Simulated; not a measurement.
# V_K (0) in a 54-atom cell of KBr (Fm-3m)

One charge state (0) of a vacancy in KBr (Fm-3m), run in a cell of 54 host atoms with 1 K taken out.

Calculated with an electronic-structure code; plane-wave PAW DFT, PBEsol; relaxation and single points of a defect supercell.

Most raw output is cut from this account.

## 1. Set-up

The cell holds 53 atoms: 26 K and 27 Br. Its edges and angles: a = 13.895 Å, b = 13.895 Å, c = 13.895 Å, α = 60.0°, β = 60.0°, γ = 60.0°. It derives from KBr (space group Fm-3m). Nearest the centre at fractional (0.667, 0.667, 0.333): Br28 at 3.27 Å, Br44 at 3.27 Å, Br32 at 3.27 Å, Br34 at 3.27 Å, Br46 at 3.27 Å, Br50 at 3.27 Å, K15 at 4.63 Å, K39 at 4.63 Å.

The host's dielectric constants go in as inputs: 2.62 for the electrons alone, 5.31 with the ions, from a response run on this crystal (DFPT, PBEsol) at that run's own cell.

The cell's shortest repeat is 13.9 Å.

Spin is on, and the cell's moment is fixed at 1 μB.

## 2. Relaxation, PBEsol

Random displacements of about 0.05 Å break the site symmetry at the start, so that the relaxation can reach a distorted minimum if there is one. Forces are taken at one point at (¼, ¼, ¼). The electron count is odd, so at least one spin is unpaired; this run locks the moment at 1 μB.

q0_M1.relax/input.yaml

```yaml
crystal:
  lattice:
    - [0.0, 9.82489774, 9.82489774]
    - [9.82489774, 0.0, 9.82489774]
    - [9.82489774, 9.82489774, 0.0]
  atoms:
    - { symbol: K, position: [0.0, 0.0, 0.0] }
    - { symbol: Br, position: [0.16666667, 0.16666667, 0.16666667] }
    - { symbol: K, position: [0.0, 0.0, 0.33333333] }
    - { symbol: Br, position: [0.16666667, 0.16666667, 0.5] }
    - { symbol: K, position: [0.0, 0.0, 0.66666667] }
    - { symbol: Br, position: [0.16666667, 0.16666667, 0.83333333] }
    - { symbol: K, position: [0.0, 0.33333333, 0.0] }
    - { symbol: Br, position: [0.16666667, 0.5, 0.16666667] }
    - { symbol: K, position: [0.0, 0.33333333, 0.33333333] }
    - { symbol: Br, position: [0.16666667, 0.5, 0.5] }
    - { symbol: K, position: [0.0, 0.33333333, 0.66666667] }
    - { symbol: Br, position: [0.16666667, 0.5, 0.83333333] }
    - { symbol: K, position: [0.0, 0.66666667, 0.0] }
    - { symbol: Br, position: [0.16666667, 0.83333333, 0.16666667] }
    - { symbol: K, position: [0.0, 0.66666667, 0.33333333] }
    - { symbol: Br, position: [0.16666667, 0.83333333, 0.5] }
    - { symbol: K, position: [0.0, 0.66666667, 0.66666667] }
    - { symbol: Br, position: [0.16666667, 0.83333333, 0.83333333] }
    - { symbol: K, position: [0.33333333, 0.0, 0.0] }
    - { symbol: Br, position: [0.5, 0.16666667, 0.16666667] }
    - { symbol: K, position: [0.33333333, 0.0, 0.33333333] }
    - { symbol: Br, position: [0.5, 0.16666667, 0.5] }
    - { symbol: K, position: [0.33333333, 0.0, 0.66666667] }
    - { symbol: Br, position: [0.5, 0.16666667, 0.83333333] }
    - { symbol: K, position: [0.33333333, 0.33333333, 0.0] }
    - { symbol: Br, position: [0.5, 0.5, 0.16666667] }
    - { symbol: K, position: [0.33333333, 0.33333333, 0.33333333] }
    - { symbol: Br, position: [0.5, 0.5, 0.5] }
    - { symbol: K, position: [0.33333333, 0.33333333, 0.66666667] }
    - { symbol: Br, position: [0.5, 0.5, 0.83333333] }
    - { symbol: K, position: [0.33333333, 0.66666667, 0.0] }
    - { symbol: Br, position: [0.5, 0.83333333, 0.16666667] }
    - { symbol: K, position: [0.33333333, 0.66666667, 0.33333333] }
    - { symbol: Br, position: [0.5, 0.83333333, 0.5] }
    - { symbol: K, position: [0.33333333, 0.66666667, 0.66666667] }
    - { symbol: Br, position: [0.5, 0.83333333, 0.83333333] }
    - { symbol: K, position: [0.66666667, 0.0, 0.0] }
    - { symbol: Br, position: [0.83333333, 0.16666667, 0.16666667] }
    - { symbol: K, position: [0.66666667, 0.0, 0.33333333] }
    - { symbol: Br, position: [0.83333333, 0.16666667, 0.5] }
    - { symbol: K, position: [0.66666667, 0.0, 0.66666667] }
    - { symbol: Br, position: [0.83333333, 0.16666667, 0.83333333] }
    - { symbol: K, position: [0.66666667, 0.33333333, 0.0] }
    - { symbol: Br, position: [0.83333333, 0.5, 0.16666667] }
    - { symbol: K, position: [0.66666667, 0.33333333, 0.33333333] }
    - { symbol: Br, position: [0.83333333, 0.5, 0.5] }
    - { symbol: K, position: [0.66666667, 0.33333333, 0.66666667] }
    - { symbol: Br, position: [0.83333333, 0.5, 0.83333333] }
    - { symbol: K, position: [0.66666667, 0.66666667, 0.0] }
    - { symbol: Br, position: [0.83333333, 0.83333333, 0.16666667] }
    - { symbol: Br, position: [0.83333333, 0.83333333, 0.5] }
    - { symbol: K, position: [0.66666667, 0.66666667, 0.66666667] }
    - { symbol: Br, position: [0.83333333, 0.83333333, 0.83333333] }
  host:
    repeats: [3, 3, 3]
    atoms:
      - { symbol: K, position: [0.0, 0.0, 0.0] }
      - { symbol: Br, position: [0.5, 0.5, 0.5] }
basis:
  ecutwfc: 420
  xc_grid: 2
hamiltonian:
  xc: pbesol
  pseudopotentials: { kind: paw, paw: { folder: soft_1 }, xc_functional: pbe }
kpoints:
  mp_grid: { grid: [1, 1, 1], shift: [0.25, 0.25, 0.25] }
magnetization:
  spin_polarized: true
  initial_magnetization: 1
  spin_locking: { lock_magnetization: hard }
scf:
  occupations: { method: fixed }
  max_iter: 80
output:
  forces: true
  charged_corrections:
    epsilon: 2.62
    static_epsilon: 5.31
    defect_position: [0.666667, 0.666667, 0.333333]
relax:
  f_tol: 0.02
  max_steps: 80
  random_displacement: { amplitude: 0.05, seed: 7895 }
checkpoint:
  write: "../q0_M1.relax.run"
  compress: false
  write_wavefunctions: true
  write_every: 100000
```

Started as:

```console
> dft run input.yaml --threads 8 --pin off --max-ram 15073MiB --backend cpu --events-out ev --progress --plain --runs-dir out
```

It took 2.1 min on 8 threads of Arm Neoverse V2, shared host; peak memory 4.5 GiB.

Residual by cycle:

cycle, log10 residual and a bar from the least value:
```
        1        1.7 ##############################
        8        0.3 #######################
       15       -0.3 ####################
       23       -1.1 ################
       30       -1.7 ############
       37       -0.6 ##################
       44       -2.5 ########
       51       -2.0 ###########
       58       -3.6 ##
       66       -4.1 
       73       -3.9 #
       80       -3.4 ###
```

After 80 cycles the residual stands at 3.7e-4, against 0.020 at cycle 41 and a least value of 3.6e-5. The cap of 80 cycles in the input ended the loop.

The program's message: “Error: did not converge after 80 iterations: dr2 = 3.66e-4 (threshold 1.00e-5), under the density mixer `msr1`, which `scf.mixing.algorithm: auto` chose by the deck's other keys (a typed `msr1` with ` …”

## 3. Relaxation

Run again with a Fermi–Dirac width of 0.01 eV in place of fixed occupations.

q0_M1.relax_smeared/input.yaml, as its differences from q0_M1.relax/input.yaml of step 2:

```diff
@@ -77,3 +77,3 @@
 scf:
-  occupations: { method: fixed }
+  occupations: { method: fermi_dirac, width: 0.01 }
   max_iter: 80
@@ -90,3 +90,3 @@
 checkpoint:
-  write: "../q0_M1.relax.run"
+  write: "../q0_M1.relax_smeared.run"
   compress: false
```

The job ended after 2.2 min (8 threads; peak memory 5 GiB; 17 min of CPU time).

The steps of the relaxation:

| step | energy less that of the first step (eV) | largest force component (eV/Å) |
| --- | --- | --- |
| 1 | 0.0000 | 0.1480 |
| 2 | -0.1283 | 0.0896 |
| 3 | -0.1713 | 0.0108 |
| 4 | -0.1713 | 0.0108 |

The atoms that moved most (Å, from the sites as typed, ahead of the random displacement, the mean shift of all atoms taken out):

| atom | dx | dy | dz | length |
| --- | --- | --- | --- | --- |
| Br44 | -0.136 | -0.005 | -0.003 | 0.136 |
| Br28 | -0.004 | -0.003 | -0.135 | 0.135 |
| Br34 | 0.133 | 0.003 | 0.005 | 0.133 |
| Br46 | 0.006 | 0.131 | 0.004 | 0.132 |
| Br50 | 0.001 | 0.003 | 0.131 | 0.132 |
| Br32 | -0.004 | -0.124 | 0.000 | 0.125 |
| K9 | 0.039 | -0.039 | 0.001 | 0.055 |
| K47 | 0.000 | -0.037 | 0.038 | 0.053 |

The largest force component ends at 0.0108 eV/Å, within the tolerance of 0.02 eV/Å. The energy fell by 0.17 eV, counted from the randomly displaced start.

The atoms nearest to the centre after the run:

| atom | distance (Å) |
| --- | --- |
| Br32 | 3.402 |
| Br50 | 3.404 |
| Br46 | 3.404 |
| Br44 | 3.409 |
| Br34 | 3.410 |
| Br28 | 3.412 |
| K9 | 4.573 |
| K13 | 4.575 |
| K47 | 4.579 |
| K37 | 4.580 |
| K35 | 4.583 |
| K21 | 4.583 |
| K15 | 4.587 |
| K52 | 4.589 |
| K39 | 4.589 |
| K45 | 4.590 |

## 4. Single point on the relaxed structure

Defect states can disperse in a cell of this size, so the energy is taken again at a 2×2×2 shifted mesh, on the relaxed structure. This run also reports how far each state near the gap is spread, and the spin density at the nuclei.

The sampling is now a 2×2×2 shifted mesh.

q0_M1.point/input.yaml

```yaml
crystal:
  checkpoint: "../q0_M1.relax_smeared.run"
  host: checkpoint
basis:
  ecutwfc: 420
  xc_grid: 2
hamiltonian:
  xc: pbesol
  pseudopotentials: { kind: paw, paw: { folder: soft_1 }, xc_functional: pbe }
kpoints:
  mp_grid: { grid: [2, 2, 2], shift: [0.5, 0.5, 0.5] }
magnetization:
  spin_polarized: true
  initial_magnetization: 1
  spin_locking: { lock_magnetization: hard }
scf:
  occupations: { method: fermi_dirac, width: 0.01 }
  max_iter: 80
output:
  forces: true
  eigenvalues: true
  charged_corrections:
    epsilon: 2.62
    static_epsilon: 5.31
    defect_position: [0.666667, 0.666667, 0.333333]
  eigenstates: { localisation: true }
  populations: true
  efg: {}
checkpoint:
  read: "../q0_M1.relax_smeared.run"
  write: "../q0_M1.point.run"
  compress: false
  write_wavefunctions: false
  write_every: 100000
```

The job ended after 3.7 min (8 threads; peak memory 12 GiB; 29 min of CPU time).

Under PBEsol at a 2×2×2 shifted mesh the largest force component on this structure is 0.01 eV/Å.

States next to the filling edge at the first k-point, on the run's own zero (eigenstates.tsv). The participation number counts the atoms that a state is spread over, of 53; bands count from 0.

| spin | band | energy (eV) | occupation | participation | largest share on | share |
| --- | --- | --- | --- | --- | --- | --- |
| down | 204 | 0.776 | 1.00 | 21.6 | Br46 | 0.08 |
| down | 205 | 0.807 | 1.00 | 18.5 | Br28 | 0.11 |
| down | 206 | 0.807 | 1.00 | 18.4 | Br46 | 0.12 |
| down | 207 | 0.893 | 1.00 | 17.3 | Br46 | 0.09 |
| down | 208 | 0.926 | 0.92 | 7.4 | Br34 | 0.23 |
| down | 209 | 0.927 | 0.92 | 7.4 | Br32 | 0.22 |
| down | 210 | 0.974 | 0.09 | 18.6 | Br44 | 0.10 |
| down | 211 | 0.975 | 0.08 | 18.5 | Br28 | 0.11 |
| down | 212 | 5.550 | 0.00 | 52.6 | K27 | 0.02 |
| down | 213 | 6.631 | 0.00 | 52.4 | K5 | 0.02 |
| down | 214 | 6.999 | 0.00 | 49.6 | Br6 | 0.03 |
| up | 206 | 0.756 | 1.00 | 21.2 | Br34 | 0.08 |
| up | 207 | 0.831 | 1.00 | 8.2 | Br46 | 0.22 |
| up | 208 | 0.832 | 1.00 | 8.2 | Br44 | 0.18 |
| up | 209 | 0.852 | 1.00 | 25.4 | Br28 | 0.06 |
| up | 210 | 0.926 | 1.00 | 27.0 | Br46 | 0.06 |
| up | 211 | 0.927 | 1.00 | 27.0 | Br34 | 0.06 |
| up | 212 | 5.545 | 0.00 | 52.7 | K27 | 0.02 |
| up | 213 | 6.626 | 0.00 | 52.4 | K5 | 0.02 |
| up | 214 | 6.997 | 0.00 | 49.6 | Br6 | 0.03 |
| up | 215 | 6.997 | 0.00 | 49.7 | K17 | 0.03 |
| up | 216 | 7.013 | 0.00 | 49.0 | K5 | 0.03 |

Löwdin populations of the atoms near the centre, and their excess over far atoms of the same element, which can also hold differences between inequivalent host sites (the log counts sites from 0):

| atom | distance from the centre (Å) | electrons | excess |
| --- | --- | --- | --- |
| Br32 | 3.40 | 7.599 | -0.047 |
| Br50 | 3.40 | 7.601 | -0.046 |
| Br46 | 3.40 | 7.600 | -0.046 |
| Br44 | 3.41 | 7.601 | -0.045 |
| Br34 | 3.41 | 7.601 | -0.045 |
| Br28 | 3.41 | 7.600 | -0.046 |
| K9 | 4.57 | 8.278 | -0.006 |
| K13 | 4.58 | 8.278 | -0.005 |

The largest moments in the atoms' spheres: Br32 0.09, Br28 0.08, Br46 0.08, Br50 0.08, Br44 0.08, Br34 0.08 μB.

Isotropic hyperfine couplings from the contact spin densities (Fermi contact term with core polarisation, no dipolar part), the largest:

| atom | isotope | distance from the centre (Å) | contact spin density (e/Å³) | A (MHz) |
| --- | --- | --- | --- | --- |
| Br32 | 79Br | 3.40 | -0.0451 | -7.5 |
| Br28 | 79Br | 3.41 | -0.0449 | -7.5 |
| Br46 | 79Br | 3.40 | -0.0447 | -7.4 |
| Br50 | 79Br | 3.40 | -0.0446 | -7.4 |
| Br44 | 79Br | 3.41 | -0.0446 | -7.4 |
| Br34 | 79Br | 3.41 | -0.0444 | -7.4 |
| Br12 | 79Br | 7.32 | -0.0111 | -1.8 |
| Br24 | 79Br | 7.32 | -0.0109 | -1.8 |
| Br18 | 79Br | 7.32 | -0.0109 | -1.8 |
| Br42 | 79Br | 7.32 | -0.0109 | -1.8 |

From the caveats of place-levels on the PBEsol run of this state at a 2×2×2 shifted mesh, each cut to its opening words:

- charge 0 (1 μB): its alignment with the host at atomic sites is doubtful: the cell is too small to show whether the defect's potential has decayed: take a larger one

## 5. Outcome

```
charge                                                                 : 0
total moment                                                           : 1.00 μB, locked in the input
energy gained in the first finished relaxation of this state as set up : 0.17 eV, from the randomly displaced start
largest displacement from the ideal sites                              : 0.14 Å
atoms nearest to the centre                                            : Br 3.40, Br 3.40, Br 3.40, Br 3.41, Br 3.41, Br 3.41 Å
states at the filling edge                                             : filled in part
largest moment in an atom's sphere                                     : 0.09 μB on Br32; 5 others come within a tenth of that
```

In words: At charge 0 the cell relaxes by 0.17 eV from its start (a figure that depends in part on that start) in its first finished relaxation; after the last one (PBEsol) atoms stand up to 0.14 Å from the ideal sites. place-levels (PBEsol) holds charge 0 at 1 μB, and puts (+1/0) at 0.00 eV (with band filling) and (0/−1) at 0.32 eV above the valence top, with a gap of 4.34 eV. The energy fell by 0.171 eV from the randomly displaced start; against the sites as typed, Br44 ends farthest off, by 0.14 Å, once the mean shift is taken out. Under PBEsol at a 2×2×2 shifted mesh, some levels at the filling edge are filled in part, under a smearing of 0.01 eV. Fixed occupations did not converge here, and a width of 0.01 eV did. What this leaves open: PBEsol makes the gap too small and tends to spread out bound carriers.

[Logs are printed without paths, hosts, clocks, repeated set-up lines and the standing remarks that a program may print on its own settings, such as how far it seeks lower states.]

[Hosts, paths, dates, database ids (printed as entryN), source tags and the programs' standing remarks are cut or masked in the printed files.]

[A defect's name tells the site on which it was built; relaxed atoms can leave that site.]

[For some hosts the program warned that the k-mesh of the response run may be too coarse for force constants and the static dielectric constant; such warnings are not shown here.]
